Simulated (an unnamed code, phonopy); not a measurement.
Computed results, one entry a study.

```cif
data_inas
_symmetry_space_group_name_H-M 'F-43m'
_symmetry_Int_Tables_number 216
_cell_length_a 6.0866
_cell_length_b 6.0866
_cell_length_c 6.0866
_cell_angle_alpha 90.000
_cell_angle_beta 90.000
_cell_angle_gamma 90.000
_cell_volume 225.49
loop_
_atom_site_label
_atom_site_type_symbol
_atom_site_symmetry_multiplicity
_atom_site_Wyckoff_symbol
_atom_site_fract_x
_atom_site_fract_y
_atom_site_fract_z
_atom_site_occupancy
In1 In 4 a 0.00000 0.00000 0.00000 1
As1 As 4 d 0.25000 0.25000 0.75000 1
_calc_subject 'Grüneisen parameters and expansion of InAs (F-43m)'
_calc_method 'DFT PBEsol, scalar-relativistic, plane waves, PAW'
_calc_program 'unnamed code and phonopy 4.10.0'
_calc_settings_of_one_run 'cutoff 420 eV, 12×12×12 k-mesh, Methfessel-Paxton occupations, smearing width 0.2 eV, 4×4×4 q-mesh'
_calc_cost '14 runs, 39 min in all on 4 threads of Arm Neoverse V1, shared host (the runs of this entry)'
_calc_notes 'The database entry behind the starting cell differs from later determinations by our own check (about 0.4 % short). The program’s warnings: phonon interpolation lacks dipole term and phonon interpolation lacks quadrupole term. The fit leaves out the electrons’ free energy, which adds to C_P and to the expansion of a metal at high temperature. This functional closes the gap of a crystal that is a semiconductor, so the runs use smearing; on a Γ-centred mesh partly filled states at the band edge can then soften the optical modes and make the results hang on the k-mesh, which was not tested here.'
_calc_volume_expansion_coefficient_at_300_k '16.4 1e-6/K'
_calc_isothermal_bulk_modulus_at_300_k '52.87 GPa'
_calc_c_p_at_300_k '23.90 J/mol-atom/K'
_calc_grueneisen_parameter_at_300_k '0.622'
_calc_mean_mode_grueneisen_parameter_at_300_k '0.597'
```

[Logs are printed without paths, hosts, clocks, repeated set-up lines and the standing remarks that a program may print on its own settings, such as how far it seeks lower states.]

[Hosts, paths, dates, database ids (printed as entryN), source tags and the programs' standing remarks are cut or masked in the printed files.]

[A step with changed settings may run another functional than the one named; its input shows which.]

[Pressures of single members of a volume series are the stress at the run's cutoff; with an incomplete basis they can lie off −dE/dV of the same runs, and they are not shown converged.]
